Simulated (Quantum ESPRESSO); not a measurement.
# AlP (F-43m): phonons by level of theory

How much do the vibrations of AlP (F-43m) move from one level of theory to another?

Method: DFT LDA, scalar-relativistic, plane waves, PseudoDojo norm-conserving pseudopotentials, in Quantum ESPRESSO 7.5.

The database entry behind the starting cell differs from later determinations by our own check (0.1 to 0.3 % short, probably kX units), so it need not match the best structure at ambient conditions.

## (1) The starting structure

It takes space group F-43m (No. 216, cubic). The conventional cell has a = 5.451 Å, b = 5.451 Å, c = 5.451 Å, α = 90.00°, β = 90.00°, γ = 90.00°. Nearest to Al lie 4 P at 2.36 Å. Nearest to P lie 4 Al at 2.36 Å. Farther neighbours are not listed.

## (2) A probe with smearing

A cheap run with smearing and empty bands tells whether the crystal has a gap, which decides between fixed occupations and smearing later on.

File probe.in:

```
&CONTROL
  calculation = 'scf'
  prefix      = 'x'
  outdir      = './tmp'
  pseudo_dir  = './pseudo'
  tprnfor     = .true.
  tstress     = .true.
  verbosity   = 'high'
/
&SYSTEM
  ibrav       = 0
  nat         = 2
  ntyp        = 2
  ecutwfc     = 48.0
  occupations = 'smearing'
  smearing    = 'gaussian'
  degauss     = 0.01
/
&ELECTRONS
  conv_thr         = 1.0d-07
  mixing_beta      = 0.7
  electron_maxstep = 100
/
ATOMIC_SPECIES
 Al     26.9815  Al.upf
 P      30.9738  P.upf
CELL_PARAMETERS angstrom
     0.000000000    2.725500000    2.725500000
     2.725500000    0.000000000    2.725500000
     2.725500000    2.725500000    0.000000000
ATOMIC_POSITIONS crystal
 Al     0.000000000   0.000000000   0.000000000
 P      0.250000000   0.250000000   0.250000000
K_POINTS automatic
 6 6 6 0 0 0
```

On the command line:

```
> OMP_NUM_THREADS=1 mpirun -n 4 pw.x -nk 4 -in probe.in > probe.out
```

What it wrote:

```text
[banners, grids, parts of the stress and lines that vanish by symmetry left out]
Program PWSCF v.7.5
     Message from routine setup:
     using ibrav=0 with symmetry is DISCOURAGED, use correct ibrav instead
[...]
kinetic-energy cutoff     =      48.0000  Ry
     charge density cutoff     =     192.0000  Ry
     scf convergence threshold =      1.0E-07
[...]
Exchange-correlation= SLA  PW   NOGX NOGC
                           (   1   4   0   0   0   0   0)
[...]
24 Sym. Ops. (no inversion) found
[...]
(     0          1          0      )
                  (     0          0          1      )
[...]
( -0.0000000  1.0000000  0.0000000 )
                  ( -0.0000000  0.0000000  1.0000000 )
[...]
(     1          0         -1      )
                  (     0          0         -1      )
[...]
(  0.0000000  1.0000000 -0.0000000 )
[...]
(     1         -1          0      )
                  (     0         -1          0      )
[...]
(  0.0000000 -0.0000000  1.0000000 )
                  (  0.0000000 -1.0000000  0.0000000 )
[...]
number of k points=    16  Gaussian smearing, width (Ry)=  0.0100
[...]
End of self-consistent calculation
[...]
the Fermi energy is     5.7583 ev
!    total energy              =     -18.72366792 Ry
[...]
convergence has been achieved in   6 iterations
[...]
atom    1 type  1   force =     0.00000000   -0.00000000   -0.00000000
     atom    2 type  2   force =    -0.00000000    0.00000000    0.00000000
[...]
Total force =     0.000000     Total SCF correction =     0.000000
[...]
total   stress  (Ry/bohr**3)                   (kbar)     P=      -11.40
[...]
XML data file, charge density, pseudopotentials, collected wavefunctions

   JOB DONE.
```

The job ended after 1.6 s (4 MPI ranks of Arm Neoverse V1, shared host; 6 s of CPU time).

Read from the output:

- volume per atom: 20.25 Å³
- pressure: -1.140 GPa
- gap on the k-mesh: 1.441 eV

A gap of 1.4 eV opens on this mesh, so the crystal is taken as an insulator; the start stands at -1.1 GPa.

## (3) Relaxation

The relaxation runs at a cutoff a fifth above that of the response, since stress converges more slowly with the basis than frequencies do. Forces and stress are brought to rest with tight thresholds.

File relax.in:

```
&CONTROL
  calculation   = 'vc-relax'
  prefix        = 'x'
  outdir        = './tmp'
  pseudo_dir    = './pseudo'
  tprnfor       = .true.
  tstress       = .true.
  forc_conv_thr = 2.0d-05
  etot_conv_thr = 1.0d-07
  nstep         = 40
/
&SYSTEM
  ibrav       = 0
  nat         = 2
  ntyp        = 2
  ecutwfc     = 58
  occupations = 'fixed'
  nbnd        = 6
/
&ELECTRONS
  conv_thr         = 1.0d-11
  mixing_beta      = 0.7
  electron_maxstep = 100
/
&IONS
/
&CELL
  press_conv_thr = 0.2
/
ATOMIC_SPECIES
 Al     26.9815  Al.upf
 P      30.9738  P.upf
CELL_PARAMETERS angstrom
     0.000000000    2.725500000    2.725500000
     2.725500000    0.000000000    2.725500000
     2.725500000    2.725500000    0.000000000
ATOMIC_POSITIONS crystal
 Al     0.000000000   0.000000000   0.000000000
 P      0.250000000   0.250000000   0.250000000
K_POINTS automatic
 8 8 8 0 0 0
```

On the command line:

```
> OMP_NUM_THREADS=1 mpirun -n 4 pw.x -nk 4 -in relax.in > relax.out
```

What it wrote:

```text
[banners, grids, parts of the stress and lines that vanish by symmetry left out]
[banner, memory and clock lines left out]
Program PWSCF v.7.5

[...]
kinetic-energy cutoff     =      58.0000  Ry
     charge density cutoff     =     232.0000  Ry
     scf convergence threshold =      1.0E-11
[...]
energy convergence thresh.=      1.0E-07
     force convergence thresh. =      2.0E-05
     press convergence thresh. =      2.0E-01
     Exchange-correlation= SLA  PW   NOGX NOGC
                           (   1   4   0   0   0   0   0)
[...]
24 Sym. Ops. (no inversion) found
[...]
number of k points=    29
[...]
End of self-consistent calculation
[...]
highest occupied, lowest unoccupied level (ev):     4.8851    6.3301
!    total energy              =     -18.72431541 Ry
[...]
convergence has been achieved in  11 iterations
[...]
atom    1 type  1   force =     0.00000000   -0.00000000   -0.00000000
     atom    2 type  2   force =    -0.00000000    0.00000000    0.00000000
     Total force =     0.000000     Total SCF correction =     0.000000
[...]
total   stress  (Ry/bohr**3)                   (kbar)     P=      -11.75
[...]
number of bfgs steps    =   0
[...]
CELL_PARAMETERS (angstrom)
[...]
ATOMIC_POSITIONS (crystal)
Al              -0.0000000000       -0.0000000000        0.0000000000
P                0.2500000000        0.2500000000        0.2500000000
[...]
New effective cutoffs (rho, wfc):  231.60   58.23
[...]
End of self-consistent calculation
[...]
highest occupied, lowest unoccupied level (ev):     4.9425    6.3763
!    total energy              =     -18.72441743 Ry
[...]
convergence has been achieved in   5 iterations
[...]
atom    1 type  1   force =    -0.00000000    0.00000000    0.00000000
     atom    2 type  2   force =     0.00000000   -0.00000000    0.00000000
     Total force =     0.000000     Total SCF correction =     0.000000
[...]
total   stress  (Ry/bohr**3)                   (kbar)     P=       -6.60
[...]
number of bfgs steps    =   1
[...]
CELL_PARAMETERS (angstrom)
[...]
ATOMIC_POSITIONS (crystal)
Al               0.0000000000       -0.0000000000       -0.0000000000
P                0.2500000000        0.2500000000        0.2500000000
[...]
New effective cutoffs (rho, wfc):  232.78   58.52
[...]
End of self-consistent calculation
[...]
highest occupied, lowest unoccupied level (ev):     5.0162    6.4355
!    total energy              =     -18.72446320 Ry
[...]
convergence has been achieved in   6 iterations
[...]
atom    1 type  1   force =    -0.00000000   -0.00000000    0.00000000
     atom    2 type  2   force =    -0.00000000   -0.00000000    0.00000000
     Total force =     0.000000     Total SCF correction =     0.000000
[...]
total   stress  (Ry/bohr**3)                   (kbar)     P=        0.14
[...]
number of bfgs steps    =   2
[...]
CELL_PARAMETERS (angstrom)
[...]
ATOMIC_POSITIONS (crystal)
Al               0.0000000000       -0.0000000000       -0.0000000000
P                0.2500000000        0.2500000000        0.2500000000
[...]
New effective cutoffs (rho, wfc):  232.76   58.52
[...]
End of self-consistent calculation
[...]
highest occupied, lowest unoccupied level (ev):     5.0147    6.4343
!    total energy              =     -18.72446322 Ry
[...]
convergence has been achieved in   5 iterations
[...]
atom    1 type  1   force =    -0.00000000    0.00000000    0.00000000
     atom    2 type  2   force =     0.00000000    0.00000000    0.00000000
     Total force =     0.000000     Total SCF correction =     0.000000
[...]
total   stress  (Ry/bohr**3)                   (kbar)     P=       -0.00
[...]
bfgs converged in   4 scf cycles and   3 bfgs steps
[...]
End of BFGS Geometry Optimization
     Final enthalpy           =     -18.7244632225 Ry
     File ./tmp/x.bfgs deleted, as requested
[...]
CELL_PARAMETERS (angstrom)
[...]
ATOMIC_POSITIONS (crystal)
Al               0.0000000000       -0.0000000000       -0.0000000000
P                0.2500000000        0.2500000000        0.2500000000
[...]
Final scf calculation at the relaxed structure.
[...]
kinetic-energy cutoff     =      58.0000  Ry
     charge density cutoff     =     232.0000  Ry
     scf convergence threshold =      1.0E-13
[...]
press convergence thresh. =      2.0E-01
     Exchange-correlation= SLA  PW   NOGX NOGC
                           (   1   4   0   0   0   0   0)
[...]
24 Sym. Ops. (no inversion) found
[...]
number of k points=    29
[...]
c_bands:  1 eigenvalues not converged
[...]
End of self-consistent calculation
[...]
highest occupied, lowest unoccupied level (ev):     5.0147    6.4343
!    total energy              =     -18.72446274 Ry
[...]
convergence has been achieved in  12 iterations
[...]
atom    1 type  1   force =     0.00000000    0.00000000   -0.00000000
     atom    2 type  2   force =    -0.00000000   -0.00000000    0.00000000
     Total force =     0.000000     Total SCF correction =     0.000000
[...]
total   stress  (Ry/bohr**3)                   (kbar)     P=       -0.00
[...]
XML data file, charge density, pseudopotentials, collected wavefunctions
```

It took 9.9 s on 4 MPI ranks.

Relaxation path:

| step | energy less that of the first step (eV) | largest force (eV/Å) | pressure (GPa) | volume (Å³) |
| --- | --- | --- | --- | --- |
| 1 | 0.0000 | 0.0000 | -1.18 | 40.49 |
| 2 | -0.0014 | 0.0000 | -0.66 | 40.25 |
| 3 | -0.0020 | 0.0000 | 0.01 | 39.94 |
| 4 | -0.0020 | 0.0000 | 0.00 | 39.95 |
| 5 | -0.0020 | 0.0000 | 0.00 | 39.95 |

| conventional cell, symmetrised | before | after | change |
| --- | --- | --- | --- |
| a (Å) | 5.451 | 5.427 | -0.4 % |
| b (Å) | 5.451 | 5.427 | -0.4 % |
| c (Å) | 5.451 | 5.427 | -0.4 % |
| volume (Å³/atom) | 20.25 | 19.97 | -1.3 % |

Final coordinates:

```
CELL_PARAMETERS angstrom
0.00000 2.71328 2.71328
2.71328 0.00000 2.71328
2.71328 2.71328 0.00000
ATOMIC_POSITIONS crystal
Al 0.00000 0.00000 0.00000
P 0.25000 0.25000 0.25000
```

The last row of the table of steps is pw.x's closing run on a basis chosen anew for the final cell, so its energy can jump.

Read from the output:

| Item | Value |
| --- | --- |
| volume per atom | 19.97 Å³ |
| pressure | 0 GPa |
| gap on the k-mesh | 1.420 eV |

The volume changes by -1.3 % from the cell with which this run began.

## (4) Self-consistent run for the response

The response is built on this ground state, so it is converged far tighter than an energy would need. With a gap, occupations are fixed, which also allows the response to an electric field.

File scf.in:

```
&CONTROL
  calculation = 'scf'
  prefix      = 'x'
  outdir      = './tmp'
  pseudo_dir  = './pseudo'
  tprnfor     = .true.
  tstress     = .true.
/
&SYSTEM
  ibrav       = 0
  nat         = 2
  ntyp        = 2
  ecutwfc     = 48.0
  occupations = 'fixed'
  nbnd        = 6
/
&ELECTRONS
  conv_thr         = 1.0d-12
  mixing_beta      = 0.7
  electron_maxstep = 100
/
ATOMIC_SPECIES
 Al     26.9815  Al.upf
 P      30.9738  P.upf
CELL_PARAMETERS angstrom
     0.000000000    2.713277529    2.713277529
     2.713277529    0.000000000    2.713277529
     2.713277529    2.713277529    0.000000000
ATOMIC_POSITIONS crystal
 Al     0.000000000   0.000000000   0.000000000
 P      0.250000000   0.250000000   0.250000000
K_POINTS automatic
 8 8 8 0 0 0
```

On the command line:

```
> OMP_NUM_THREADS=1 mpirun -n 4 pw.x -nk 4 -in scf.in > scf.out
```

What it wrote:

```text
[banners, grids, parts of the stress and lines that vanish by symmetry left out]
[banner, memory and clock lines left out]
Program PWSCF v.7.5

[...]
kinetic-energy cutoff     =      48.0000  Ry
     charge density cutoff     =     192.0000  Ry
     scf convergence threshold =      1.0E-12
[...]
Exchange-correlation= SLA  PW   NOGX NOGC
                           (   1   4   0   0   0   0   0)
[...]
24 Sym. Ops. (no inversion) found
[...]
number of k points=    29
[...]
End of self-consistent calculation
[...]
highest occupied, lowest unoccupied level (ev):     5.0148    6.4344
!    total energy              =     -18.72444046 Ry
[...]
convergence has been achieved in  12 iterations
[...]
atom    1 type  1   force =     0.00000000   -0.00000000   -0.00000000
     atom    2 type  2   force =    -0.00000000    0.00000000    0.00000000
     Total force =     0.000000     Total SCF correction =     0.000000
[...]
total   stress  (Ry/bohr**3)                   (kbar)     P=       -0.02
[...]
XML data file, charge density, pseudopotentials, collected wavefunctions
```

Elapsed: 2 s, on 4 MPI ranks.

Read from the output:

```yaml
pressure: -0.002 GPa
```

The cell stands at -0.002 GPa, close enough for phonons.

(Continued in part 2 of 4.)

[Host names and launcher messages were left out of these logs when they were recorded.]

[Logs are printed without paths, hosts, clocks, repeated set-up lines and the standing remarks that a program may print on its own settings, such as how far it seeks lower states.]

[Hosts, paths, dates, database ids (printed as entryN), source tags and the programs' standing remarks are cut or masked in the printed files.]
